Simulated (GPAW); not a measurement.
## Cost against accuracy in the optics of SrO

How far do the settings move the optical read-outs of SrO? The cell comes from an older database entry, whose edges can differ from later determinations, mostly by under a per cent.

Program: GPAW 26.7.0. Level of theory: DFT, PBE, plane-wave PAW (GPAW data sets), scalar-relativistic, RPA, optical limit. Results are calculated unless marked as measured.

The database entry behind the starting cell differs from later determinations by our own check (about 0.5 % short), so it need not match the best structure at ambient conditions.

## Step 1: The starting structure

It takes space group Fm-3m (No. 225, cubic). Conventional cell: a = 5.133 Å, b = 5.133 Å, c = 5.133 Å, α = 90.00°, β = 90.00°, γ = 90.00°. Nearest to Sr lie 6 O at 2.57 Å. Nearest to O lie 6 Sr at 2.57 Å. Farther neighbours and most contacts between anions are not listed.

## Step 2: Ground state

First the ground state: is it a metal or has it a gap?

This step: DFT, PBE, plane-wave PAW (GPAW data sets), scalar-relativistic, ground state (GPAW 26.7.0).

The input, gs.py:

```python
from ase import Atoms
from ase.dft.bandgap import bandgap
from gpaw import GPAW, PW, FermiDirac

atoms = Atoms(['Sr', 'O'],
              cell=[[0.000000000000, 2.566300000000, 2.566300000000],
                    [2.566300000000, 0.000000000000, 2.566300000000],
                    [2.566300000000, 2.566300000000, 0.000000000000]],
              scaled_positions=[[0.500000000000, 0.500000000000, 0.500000000000],
                                [0.000000000000, 0.000000000000, 0.000000000000]],
              pbc=[True, True, True])
atoms.calc = GPAW(mode=PW(500), xc='PBE', kpts={'size': (8, 8, 8), 'gamma': True},
                  occupations=FermiDirac(0.05), maxiter=150, txt='gs.txt')
print('energy (eV)', atoms.get_potential_energy())
print('Fermi level (eV)', atoms.calc.get_fermi_level())
print('valence electrons', atoms.calc.get_number_of_electrons())
print('gap (eV)', bandgap(atoms.calc, output=None)[0])
print('direct gap (eV)', bandgap(atoms.calc, direct=True, output=None)[0])
atoms.calc.write('gs.gpw')
```

The run is started by

```bash
> OMP_NUM_THREADS=1 python gs.py
```

Numbers of over 12 decimals in the logs are rounded to 6 here.

The program printed:

```text
__  _  _
 | _ |_)|_||  |
 |__||  | ||/\| - 26.7.0

Versions:
  Python: 3.12.14
  ASE:    3.29.0
  Numpy:  2.5.5
  Scipy:  1.18.1
  Libxc:  7.0.0

Input parameters:
  mode=PW(ecut=500.0),
  kpts=MonkhorstPack(size=(8, 8, 8), gamma=True),
  maxiter=150,
  occupations=Occupations(name='fermi-dirac', width=0.05, fixmagmom=False),
  xc=XC(name='PBE')

Diagonalizing LCAO Hamiltonian
Converting LCAO to pw mode

[...]
|          7 |         5.152 |     2.000 |
|          8 |         9.197 |     0.000 |

Gap: 3.362 eV
Transition (v -> c):
  (s=0, k=0, n=7, [0.00, 0.00, 0.00]) -> (s=0, k=24, n=8, [0.50, 0.50, 0.00])
Direct/indirect transitions are different
Direct gap: 3.424 eV
Transition at: (s=0, k=24, n=7, [0.50, 0.50, 0.00])

--- standard output ---
energy (eV) -11.865147
Fermi level (eV) 6.178363
valence electrons 16.0
gap (eV) 3.361679
direct gap (eV) 3.424002
[key lines of the parts left out:]
Converged in 10 steps
Free energy:     -11.865147
dipole moment: (-14.455467, -14.455467, -14.455467)  # |e|*Ang
```

Wall time 4.5 s (1 thread of Arm Neoverse V2, shared host); peak memory 0.13 GiB.

This step gave:

| Quantity | Value |
| --- | --- |
| energy | -11.87 eV |
| Fermi energy | 6.178 eV |
| gap on the k-mesh | 3.362 eV |
| direct gap on the mesh | 3.424 eV |
| electrons | 16 |

There is a gap, 3.36 eV on this mesh (points off the mesh can give less), so no carriers' term is needed.

## Step 3: Bands for the response

At the fixed density, many empty bands are solved on the mesh of the response, since the spectrum sums over them.

This step: DFT, PBE, plane-wave PAW (GPAW data sets), scalar-relativistic, bands at fixed density (GPAW 26.7.0).

The input, nscf.py:

```python
from ase.dft.bandgap import bandgap
from gpaw import GPAW, FermiDirac

calc = GPAW('gs.gpw').fixed_density(kpts={'size': (12, 12, 12), 'gamma': True}, nbands=33, convergence={'bands': 27},
                                    occupations=FermiDirac(0.001), txt='nscf.txt')
print('gap (eV)', bandgap(calc, output=None)[0])
print('direct gap (eV)', bandgap(calc, direct=True, output=None)[0])
print('top band over the Fermi level (eV)', min(calc.get_eigenvalues(kpt=k)[26] for k in range(len(calc.get_ibz_k_points()))) - calc.get_fermi_level())
calc.write('full.gpw', mode='all')
```

The run is started by

```bash
> OMP_NUM_THREADS=1 python nscf.py
```

The program printed:

```text
Diagonalizing LCAO Hamiltonian
Converting LCAO to pw mode
convergence criteria:
- Maximum integral of absolute [eigenst]ate change: 4e-08 eV^2 / valence electron
maximum number of iterations: 150

SCF iterations
|iter     |      energy | eigst |  dens |
|iter:   1||             | +3.40 |       |
|iter:   2||             | +1.62 |       |
|iter:   3||             | -0.59 |       |
|iter:   4||             | -2.05 |       |
|iter:   5||             | -3.73 |       |
|iter:   6||             | -4.92 |       |
|iter:   7||             | -6.41 |       |
|iter:   8||             | -7.43c|       |
SCF steps: 8
  __  _  _
 | _ |_)|_||  |
 |__||  | ||/\| - 26.7.0

Versions:
  Python: 3.12.14
  ASE:    3.29.0
  Numpy:  2.5.5
  Scipy:  1.18.1
  Libxc:  7.0.0

Input parameters:
  mode=PW(ecut=500.0),
  convergence={'bands': 27},
  gpts=array([20, 20, 20]),
  kpts=MonkhorstPack(size=(12, 12, 12), gamma=True),
  maxiter=150,
  nbands=33,
  occupations=Occupations(name='fermi-dirac', width=0.001, fixmagmom=False),
  parallel={},
  xc=XC(name='PBE')

--- standard output ---
gap (eV) 3.361666
direct gap (eV) 3.423989
top band over the Fermi level (eV) 29.032681
```

Run time: 23 s. Hardware: 1 thread; peak memory 0.18 GiB.

## Step 4: Dielectric function, RPA

Transitions between filled and empty bands, summed over the zone, give the optical response, so mesh, band count and broadening shape it.

The induced potential is part of this response.

This step: DFT, PBE, plane-wave PAW (GPAW data sets), scalar-relativistic, RPA, optical limit (GPAW 26.7.0).

The input, df.py:

```python
from gpaw.response.df import DielectricFunction

df = DielectricFunction('full.gpw', frequencies={'type': 'nonlinear', 'domega0': 0.03, 'omega2': 8},
                        ecut=60,
                        eta=0.15,
                        nbands=27,
                        txt='df.txt')
for direction in ['x']:
    df.get_dielectric_function(xc='RPA', direction=direction, filename=f'df_{direction}.csv')
```

The run is started by

```bash
> OMP_NUM_THREADS=1 python df.py
```

The program printed:

```text
Using integrator: PointIntegrator
NonLinearFrequencyDescriptor(from 0.000 to 69.002 eV, 504 points)
Nonperiodic BCs:  [False False False]
Using integrator: PointIntegrator
NonLinearFrequencyDescriptor(from 0.000 to 69.002 eV, 504 points)
Nonperiodic BCs:  [False False False]

Calculating chi0 body with:
    Ground state adapter containing:
    Number of spins: 1
    Number of kpoints: 1728
    Number of irreducible kpoints: 72
    Number of completely occupied states: 8
    Number of partially occupied states: 8

    Linear response parametrization:
    q_c: [0.0, 0.0, 0.0]
[...]
Calculating chi0 optical extensions with:
    Ground state adapter containing:
    Number of spins: 1
    Number of kpoints: 1728
    Number of irreducible kpoints: 72
    Number of completely occupied states: 8
    Number of partially occupied states: 8

    Linear response parametrization:
    Number of frequency points: 504
    Planewave cutoff: 60.0
    Number of bands: 27
    Number of planewaves: 27
    Broadening (eta): 0.15
Integrating chi0 head and wings.

Symmetries of q_c:
    Direct symmetries (Uq -> q): 48
    Indirect symmetries (TUq -> q): 0
In total 48 allowed symmetries.

72 groups of equivalent kpoints. 95.833333% reduction.

Integral kind: spectral function wings
```

Elapsed: 5 s, on 1 thread; peak memory 0.21 GiB.

This step gave:

- electronic dielectric constant ε∞, mean over x, y and z (by symmetry where fewer were run): 3.576
- main peak of Im epsilon, first axis: 9.379 eV
- centre of weight of the strongest loss peak in the window: 15.08 eV

Values under the direct gap are tails of Lorentzian lines. Table of Im ε, E ∥ x by photon energy; read off at these points:

| photon energy (eV) | Im ε, E ∥ x |
| --- | --- |
| 0.00 | 0 |
| 0.50 | 0.00708 |
| 1.00 | 0.0149 |
| 1.50 | 0.0245 |
| 2.00 | 0.0380 |
| 2.50 | 0.0604 |
| 3.00 | 0.114 |
| 3.50 | 0.438 |
| 4.00 | 1.14 |
| 4.50 | 1.86 |
| 5.00 | 1.80 |
| 5.50 | 1.94 |
| 6.00 | 2.59 |
| 6.50 | 2.66 |
| 7.00 | 2.94 |
| 7.50 | 3.50 |
| 7.61 | 3.63 |
| 8.00 | 3.55 |
| 8.50 | 2.87 |
| 9.00 | 3.36 |
| 9.35 | 4.88 |
| 9.50 | 4.66 |
| 10.00 | 3.51 |
| 10.50 | 2.97 |
| 11.00 | 2.28 |
| 11.50 | 1.70 |
| 12.00 | 1.23 |
| 12.50 | 0.818 |
| 13.00 | 0.751 |
| 13.43 | 1.61 |
| 13.50 | 1.59 |
| 14.00 | 1.33 |
| 14.50 | 1.25 |
| 15.00 | 0.854 |
| 15.50 | 0.509 |
| 16.00 | 0.418 |
| 16.50 | 0.474 |
| 17.00 | 0.677 |
| 17.50 | 0.690 |
| 18.00 | 0.749 |
| 18.50 | 0.862 |
| 18.85 | 0.916 |
| 19.00 | 0.890 |
| 19.50 | 0.804 |
| 20.00 | 0.709 |
| 20.50 | 0.703 |
| 21.00 | 0.688 |
| 21.50 | 0.862 |

## Step 5: ALDA kernel

ALDA on top of RPA lets exchange and correlation respond too.

This step: DFT, PBE, plane-wave PAW (GPAW data sets), scalar-relativistic, linear-response TDDFT with the ALDA kernel, optical limit (GPAW 26.7.0).

Changes to df.py since step 4:

```diff
@@ -8,2 +8,2 @@
 for direction in ['x']:
-    df.get_dielectric_function(xc='RPA', direction=direction, filename=f'df_{direction}.csv')
+    df.get_dielectric_function(xc='ALDA', direction=direction, filename=f'df_{direction}.csv')
```

The run is started by

```bash
> OMP_NUM_THREADS=1 python df.py
```

The program printed:

```text
Using integrator: PointIntegrator
NonLinearFrequencyDescriptor(from 0.000 to 69.002 eV, 504 points)
Nonperiodic BCs:  [False False False]
Using integrator: PointIntegrator
NonLinearFrequencyDescriptor(from 0.000 to 69.002 eV, 504 points)
Nonperiodic BCs:  [False False False]

Calculating chi0 body with:
    Ground state adapter containing:
    Number of spins: 1
    Number of kpoints: 1728
    Number of irreducible kpoints: 72
    Number of completely occupied states: 8
    Number of partially occupied states: 8

    Linear response parametrization:
    q_c: [0.0, 0.0, 0.0]
[...]
Calculating chi0 optical extensions with:
    Ground state adapter containing:
    Number of spins: 1
    Number of kpoints: 1728
    Number of irreducible kpoints: 72
    Number of completely occupied states: 8
    Number of partially occupied states: 8

    Linear response parametrization:
    Number of frequency points: 504
    Planewave cutoff: 60.0
    Number of bands: 27
    Number of planewaves: 27
    Broadening (eta): 0.15
Integrating chi0 head and wings.

Symmetries of q_c:
    Direct symmetries (Uq -> q): 48
    Indirect symmetries (TUq -> q): 0
In total 48 allowed symmetries.

72 groups of equivalent kpoints. 95.833333% reduction.

Integral kind: spectral function wings
```

The job ended after 5.8 s (1 thread; peak memory 0.47 GiB).

This step gave:

| Property | Result |
| --- | --- |
| electronic dielectric constant ε∞, mean over x, y and z (by symmetry where fewer were run) | 3.676 |
| main peak of Im epsilon, first axis | 9.377 eV |
| centre of weight of the strongest loss peak in the window | 12.28 eV |

The Im ε has structure finer than the step of the table below, so its rows give means over 1 eV, whole bins alone (the curve runs from 0 to 21.9 eV). Peaks (eV: height): base run 7.6: 3.63, 9.3: 4.88, 13.4: 1.61; ALDA kernel 7.6: 3.66, 9.3: 4.88, 13.4: 1.65.

The runs together. Im ε against photon energy; means over each step:

| photon energy (eV) | base run | ALDA kernel |
| --- | --- | --- |
| 1 | 0.0152 | 0.0161 |
| 2 | 0.0394 | 0.0418 |
| 3 | 0.155 | 0.167 |
| 4 | 1.02 | 1.12 |
| 5 | 1.84 | 1.99 |
| 6 | 2.37 | 2.52 |
| 7 | 3.00 | 3.10 |
| 8 | 3.37 | 3.30 |
| 9 | 3.59 | 3.57 |
| 10 | 3.56 | 3.62 |
| 11 | 2.29 | 2.42 |
| 12 | 1.25 | 1.27 |
| 13 | 0.973 | 1.01 |
| 14 | 1.42 | 1.42 |
| 15 | 0.873 | 0.861 |
| 16 | 0.428 | 0.441 |
| 17 | 0.645 | 0.709 |
| 18 | 0.764 | 0.851 |
| 19 | 0.855 | 0.981 |
| 20 | 0.734 | 0.875 |
| 21 | 0.727 | 0.912 |

ε∞ goes from 3.58 to 3.68, the main peak stays at 9.38 eV and the centre of weight of the strongest loss peak goes from 15.1 to 12.3 eV, at about the same cost with the bands' step included (this step alone took 5.8 s, against 5 s).

## Step 6: Outcome

| Quantity | Value |
| --- | --- |
| electronic dielectric constant ε∞, mean over x, y and z (by symmetry where fewer were run) (RPA) | 3.58 |
| main peak of Im epsilon, first axis | 9.38 eV |
| centre of weight of the strongest loss peak in the window, first axis | 15.1 eV |

In words: ε∞ moves in “ALDA kernel” (+3 %). On the mesh the gap is 3.36 eV and the least direct gap 3.42 eV, so on this mesh the band edges lie at different points. In the base spectrum excitons and phonon-assisted transitions are missing; PBE gaps are as a rule too small, which pulls the onset down and ε∞ up. The sum runs over mesh points, so small or evenly spaced maxima can still be ripples of the mesh. In this version of GPAW the matrix elements of the optical limit are incomplete, which can lower ε − 1 by up to a tenth where first-row anions or d states rule, and shift it by more in d metals.

[Machine, clock and banner lines and Python warnings are left out of the logs.]

[Logs are printed without paths, hosts, clocks, repeated set-up lines and the standing remarks that a program may print on its own settings, such as how far it seeks lower states.]

[Hosts, paths, dates, database ids (printed as entryN), source tags and the programs' standing remarks are cut or masked in the printed files.]
